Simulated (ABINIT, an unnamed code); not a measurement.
## A GW chain in ABINIT: SrClF (P4/nmm)

Aim: the G0W0 gap of SrClF (P4/nmm) on LDA, step by step.

Method: LDA and many-body steps on it, plane waves, in ABINIT 10.8.3.

## 1. The structure

It takes space group P4/nmm (No. 129, tetragonal). Conventional cell: a = 4.126 Å, b = 4.126 Å, c = 6.958 Å, α = 90.00°, β = 90.00°, γ = 90.00°. Nearest to Sr lie 4 F at 2.49 Å and 6 Cl at 3.07 to 3.89 Å. Cl has 6 Sr at 3.07 to 3.89 Å nearest. Nearest to F lie 4 Sr at 2.49 Å. Farther neighbours and most contacts between anions are not listed.

As a file:

```cif
data_structure
_symmetry_space_group_name_H-M 'P 1'
_symmetry_Int_Tables_number 1
_cell_length_a 4.1259
_cell_length_b 4.1259
_cell_length_c 6.9579
_cell_angle_alpha 90.000
_cell_angle_beta 90.000
_cell_angle_gamma 90.000
_cell_volume 118.44
loop_
_atom_site_label
_atom_site_type_symbol
_atom_site_fract_x
_atom_site_fract_y
_atom_site_fract_z
_atom_site_occupancy
Sr1 Sr 0.50000 0.00000 0.20150 1
Sr2 Sr 0.00000 0.50000 0.79850 1
Cl3 Cl 0.50000 0.00000 0.64290 1
Cl4 Cl 0.00000 0.50000 0.35710 1
F5 F 0.00000 0.00000 0.00000 1
F6 F 0.50000 0.50000 0.00000 1
```

The cell and positions come from the Crystallography Open Database and are kept as given unless a step says otherwise.

## 2. Ground state

This step: ABINIT 10.8.3; DFT, LDA, plane waves, norm-conserving pseudopotentials.

The ground-state density comes first.

run.abi

```
acell 3*1.0 Angstrom
rprim 
  4.125900000000 0.000000000000 0.000000000000
  0.000000000000 4.125900000000 0.000000000000
  0.000000000000 0.000000000000 6.957900000000
ntypat 3
znucl 38 17 9
natom 6
typat 1 1 2 2 3 3
xred 
  0.500000000000 0.000000000000 0.201500000000
  0.000000000000 0.500000000000 0.798500000000
  0.500000000000 0.000000000000 0.642900000000
  0.000000000000 0.500000000000 0.357100000000
  0.000000000000 0.000000000000 0.000000000000
  0.500000000000 0.500000000000 0.000000000000
pp_dirpath "pseudos"
pseudos "Sr.upf, Cl.upf, F.upf"
ecut 36
ngkpt 6 6 4
nshiftk 1
shiftk 0 0 0
kptopt 1
chksymbreak 0
nband 31
occopt 1
tolvrs 1e-10
nstep 60
prtwf 0
optforces 0
optstress 0
indata_prefix "in"
outdata_prefix "out"
tmpdata_prefix "tmp"
```

Started as:

```bash
$ OMP_NUM_THREADS=1 mpirun -n 4 abinit run.abi > log
```

Numbers of over 12 decimals in the logs are rounded to 6 here.

The program printed:

```text
.Version 10.8.3 of ABINIT. v10.8.2 released Aug 2026.

 Symmetries : space group P4/n m m (#129); Bravais tP (primitive tetrag.)
================================================================================
 Values of the parameters that define the memory need of the present run
     intxc =       0    ionmov =       0      iscf =       7    lmnmax =       6
     lnmax =       6     mgfft =      72  mpssoang =       3    mqgrid =    3552
     natom =       6  nloc_mem =       1    nspden =       1   nspinor =       1
    nsppol =       1      nsym =      16    n1xccc =    2501    ntypat =       3
    occopt =       1   xclevel =       1
-    mband =          31        mffmem =           1         mkmem =           8
       mpw =        8281          nfft =      145800          nkpt =          30
================================================================================
  Rough estimation (10% accuracy) of disk space for files :
================================================================================

--------------------------------------------------------------------------------
------------- Echo of variables that govern the present computation ------------
--------------------------------------------------------------------------------
 -outvars: echo values of preprocessed input variables --------
            acell      1.8897261259E+00  1.8897261259E+00  1.8897261259E+00 Bohr

      chksymbreak           0
             ecut      3.60000000E+01 Hartree
-          fftalg         312

              ixc       -1012
              kpt      0.00000000E+00  0.00000000E+00  0.00000000E+00
                       1.66666667E-01  0.00000000E+00  0.00000000E+00
                       3.33333333E-01  0.00000000E+00  0.00000000E+00
                       5.00000000E-01  0.00000000E+00  0.00000000E+00
                       1.66666667E-01  1.66666667E-01  0.00000000E+00
                       3.33333333E-01  1.66666667E-01  0.00000000E+00
                       5.00000000E-01  1.66666667E-01  0.00000000E+00
                       3.33333333E-01  3.33333333E-01  0.00000000E+00
                       5.00000000E-01  3.33333333E-01  0.00000000E+00
   [... 19 further rows ...]
                       5.00000000E-01  3.33333333E-01  5.00000000E-01
                       5.00000000E-01  5.00000000E-01  5.00000000E-01
         kptrlatt        6    0    0      0    6    0      0    0    4
          kptrlen      4.67809261E+01
P           mkmem           8
            natom           6
            nband          31
            ngfft          45      45      72
             nkpt          30
            nstep          60
             nsym          16
           ntypat           3
              occ      2.000000  2.000000  2.000000  2.000000  2.000000  2.000000
                       2.000000  2.000000  2.000000  2.000000  2.000000  2.000000
                       2.000000  2.000000  2.000000  2.000000  2.000000  2.000000
                       2.000000  2.000000  2.000000  2.000000  2.000000  2.000000
                       0.000000  0.000000  0.000000  0.000000  0.000000  0.000000
                       0.000000
        optforces           0
        optstress           0
            prtwf           0
            rprim      4.1259000000E+00  0.0000000000E+00  0.0000000000E+00
[...]
spgroup         129

           tolvrs      1.00000000E-10

             xred      5.0000000000E-01  0.0000000000E+00  2.0150000000E-01
[...]
znucl       38.00000   17.00000    9.00000

================================================================================

 chkinp: Checking input parameters for consistency.

================================================================================
== DATASET  1 ==================================================================
-   mpi_nproc: 4, omp_nthreads: 1 (-1 if OMP is not activated)

--- !DatasetInfo
iteration_state: {dtset: 1, }
dimensions: {natom: 6, nkpt: 30, mband: 31, nsppol: 1, nspinor: 1, nspden: 1, mpw: 8281, }
cutoff_energies: {ecut:  36.0, pawecutdg:  -1.0, }
electrons: {nelect:   4.80000000E+01, charge:   0.00000000E+00, occopt:   1.00000000E+00, tsmear:   1.00000000E-02, }

 Real(R)+Recip(G) space primitive vectors, cartesian coordinates (Bohr,Bohr^-1):
 R(1)=  7.7968210  0.0000000  0.0000000  G(1)=  0.1282574  0.0000000  0.0000000
 R(2)=  0.0000000  7.7968210  0.0000000  G(2)=  0.0000000  0.1282574  0.0000000
 R(3)=  0.0000000  0.0000000 13.1485254  G(3)=  0.0000000  0.0000000  0.0760542
 Unit cell volume ucvol=  7.9930436E+02 bohr^3
 Angles (23,13,12)=  9.00000000E+01  9.00000000E+01  9.00000000E+01 degrees

 getcut: wavevector=  0.0000  0.0000  0.0000  ngfft=  45  45  72
         ecut(hartree)=     36.000   => boxcut(ratio)=   2.02740

--- Pseudopotential description ------------------------------------------------
- Sr Generated using ONCVPSP code by D. R. Hamann
- 38.00000  10.00000  180309                  znucl, zion, pspdat
12 -1012 2 -1 1812                            pspcod,pspxc,lmax,lloc,mmax
     nproj     2     2     2
  pspatm : epsatm=   12.22067766
         --- l  ekb(1:nproj) -->
[...]
pspatm: atomic psp has been read  and splines computed

- Cl Generated using ONCVPSP code by D. R. Hamann
- 17.00000   7.00000  180309                  znucl, zion, pspdat
12 -1012 2 -1 1016                            pspcod,pspxc,lmax,lloc,mmax
     nproj     2     2     2
  pspatm : epsatm=    8.88507506
         --- l  ekb(1:nproj) -->
[...]
pspatm: atomic psp has been read  and splines computed

- F Generated using ONCVPSP code by D. R. Hamann
-  9.00000   7.00000  201202                  znucl, zion, pspdat
12 -1012 2 -1 824                             pspcod,pspxc,lmax,lloc,mmax
     nproj     2     2     1
  pspatm : epsatm=    4.94580260
         --- l  ekb(1:nproj) -->
[...]
2   -2.364936
 pspatm: atomic psp has been read  and splines computed

   2.50094931E+03                                ecore*ucvol(ha*bohr**3)
--------------------------------------------------------------------------------

_setup2: Arith. and geom. avg. npw (full set) are    8244.243    8244.226

================================================================================

--- !BeginCycle
iteration_state: {dtset: 1, }
solver: {iscf: 7, nstep: 60, nline: 4, wfoptalg: 0, }
tolerances: {tolvrs: 1.00E-10, }

     iter   Etot(hartree)      deltaE(h)  residm     vres2
 ETOT  1  -150.82944247930    -1.508E+02 7.870E-02 8.336E+02
 ETOT  2  -150.87976397295    -5.032E-02 5.468E-03 4.096E+02
 ETOT  3  -151.04885202797    -1.691E-01 6.957E-03 1.173E+02
 ETOT  4  -151.05663213559    -7.780E-03 2.343E-03 2.633E+01
 ETOT  5  -151.05756347198    -9.313E-04 2.654E-03 4.402E-01
 ETOT  6  -151.05761030843    -4.684E-05 1.563E-03 9.709E-02
 ETOT  7  -151.05761402640    -3.718E-06 1.010E-03 1.979E-03
 ETOT  8  -151.05761412298    -9.659E-08 6.789E-04 1.398E-05
 ETOT  9  -151.05761412766    -4.675E-09 4.320E-04 3.547E-06
 ETOT 10  -151.05761412780    -1.412E-10 3.246E-04 2.985E-08
 ETOT 11  -151.05761412780     1.705E-12 2.547E-04 3.923E-10
 ETOT 12  -151.05761412779     2.359E-12 3.564E-04 1.968E-11

 At SCF step   12       vres2   =  1.97E-11 < tolvrs=  1.00E-10 =>converged.

--- !ResultsGS
iteration_state: {dtset: 1, }
comment   : Summary of ground state results
lattice_vectors:
- [  7.7968210,   0.0000000,   0.0000000, ]
- [  0.0000000,   7.7968210,   0.0000000, ]
- [  0.0000000,   0.0000000,  13.1485254, ]
lattice_lengths: [   7.79682,    7.79682,   13.14853, ]
lattice_angles: [ 90.000,  90.000,  90.000, ] # degrees, (23, 13, 12)
lattice_volume:   7.9930436E+02
convergence: {deltae:  2.359E-12, res2:  1.968E-11, residm:  3.564E-04, diffor:  0.000E+00, }
etotal    :  -1.51057614E+02
entropy   :   0.00000000E+00
fermie    :   9.51450738E-02
cartesian_stress_tensor: null
pressure_GPa: null
xred      :
- [  5.0000E-01,   0.0000E+00,   2.0150E-01, Sr]
- [  0.0000E+00,   5.0000E-01,   7.9850E-01, Sr]
- [  5.0000E-01,   0.0000E+00,   6.4290E-01, Cl]
- [  0.0000E+00,   5.0000E-01,   3.5710E-01, Cl]
- [  0.0000E+00,   0.0000E+00,   0.0000E+00,  F]
- [  5.0000E-01,   5.0000E-01,   0.0000E+00,  F]
cartesian_forces: null
force_length_stats: {min: null, max: null, mean: null, }

 Integrated electronic density in atomic spheres:
 ------------------------------------------------
 Atom  Sphere_radius  Integrated_density
[...]
================================================================================

 ----iterations are completed or convergence reached----

 Mean square residual over all n,k,spin=   18.990E-07; max=  35.643E-05
 reduced coordinates (array xred) for    6 atoms
[...]
0.000000000000      0.500000000000      0.798500000000
       0.500000000000      0.000000000000      0.642900000000
       0.000000000000      0.500000000000      0.357100000000
       0.000000000000      0.000000000000      0.000000000000
       0.500000000000      0.500000000000      0.000000000000
 rms dE/dt=  0.0000E+00; max dE/dt=  0.0000E+00; dE/dt below (all hartree)
    1       0.000000000000      0.000000000000      0.000000000000
    2       0.000000000000      0.000000000000      0.000000000000
    3       0.000000000000      0.000000000000      0.000000000000
    4       0.000000000000      0.000000000000      0.000000000000
    5       0.000000000000      0.000000000000      0.000000000000
    6       0.000000000000      0.000000000000      0.000000000000

 cartesian coordinates (angstrom) at end:
    1      2.062950     0.000000     1.402017
    2      0.000000     2.062950     5.555883
    3      2.062950     0.000000     4.473234
    4      0.000000     2.062950     2.484666
    5      0.000000     0.000000     0.000000
    6      2.062950     2.062950     0.000000
 length scales=  1.889726125908  1.889726125908  1.889726125908 bohr
              =  1.000000000000  1.000000000000  1.000000000000 angstroms
 prteigrs : about to open file out_EIG
 Fermi (or HOMO) energy (hartree) =   0.09515   Average Vxc (hartree)=  -0.37138
 Eigenvalues (hartree) for nkpt=  30  k points:
 kpt#   1, nband= 31, wtk=  0.00694, kpt=  0.0000  0.0000  0.0000 (reduced coord)
  -1.07249   -1.07082   -0.66210   -0.64723   -0.41491   -0.41418   -0.41418   -0.41028
  -0.40934   -0.40934   -0.35895   -0.35353   -0.01658   -0.01261   -0.01261   -0.00202
   0.02643    0.02643    0.04415    0.05953    0.05953    0.09348    0.09515    0.09515
   0.30145    0.30704    0.35750    0.37174    0.37873    0.39248    0.40819
 prteigrs : prtvol=0 or 1, do not print more k-points.

--- !EnergyTerms
iteration_state     : {dtset: 1, }
comment             : Components of total free energy in Hartree
kinetic             :  6.17882631804242E+01
hartree             :  3.51072335109214E+01
xc                  : -3.65366092181055E+01
Ewald energy        : -1.02783225096203E+02
psp_core            :  3.12890739158612E+00
local_psp           : -1.21231533727305E+02
non_local_psp       :  9.46934983088740E+00
total_energy        : -1.51057614127795E+02
total_energy_eV     : -4.11048708342778E+03
band_energy         : -1.24599612213031E+01

== END DATASET(S) ==============================================================
================================================================================

 -outvars: echo values of variables after computation  --------
           etotal     -1.5105761413E+02
            nband          31
             nkpt          30
          spgroup         129
 [... the other variables as echoed above ...]

 Calculation completed.
```

The job ended after 99 s (4 MPI ranks of Arm Neoverse V1, shared host; peak memory 0.48 GiB).

Numbers from this step:

* total energy: -4110.4871 eV
* gap: 5.614 eV
* k of the valence top: 0, 0, 0
* k of the conduction bottom: 0, 0, 0
* least direct gap: 5.614 eV

The gap is direct, at Γ.

[end of part 1 of 3]

[Paths, hosts, dates, memory and timing lines, banners, echoed tables and standing remarks are left out of the program output.]

[Logs are printed without paths, hosts, clocks, repeated set-up lines and the standing remarks that a program may print on its own settings, such as how far it seeks lower states.]

[Runs of the session that timed out or met a known fault of the program may be left out.]

[Hosts, paths, dates, database ids (printed as entryN), source tags and the programs' standing remarks are cut or masked in the printed files.]

[G0W0 gaps are taken among the corrected bands and points alone; a level outside them can change the order at an edge.]

[Where the unnamed code stands beside ABINIT at settings called matched, ABINIT's density can come from a denser mesh and the files from another edition; pairs whose starting gaps differed by over 0.03 eV were left out, so agreement reads better than it is.]
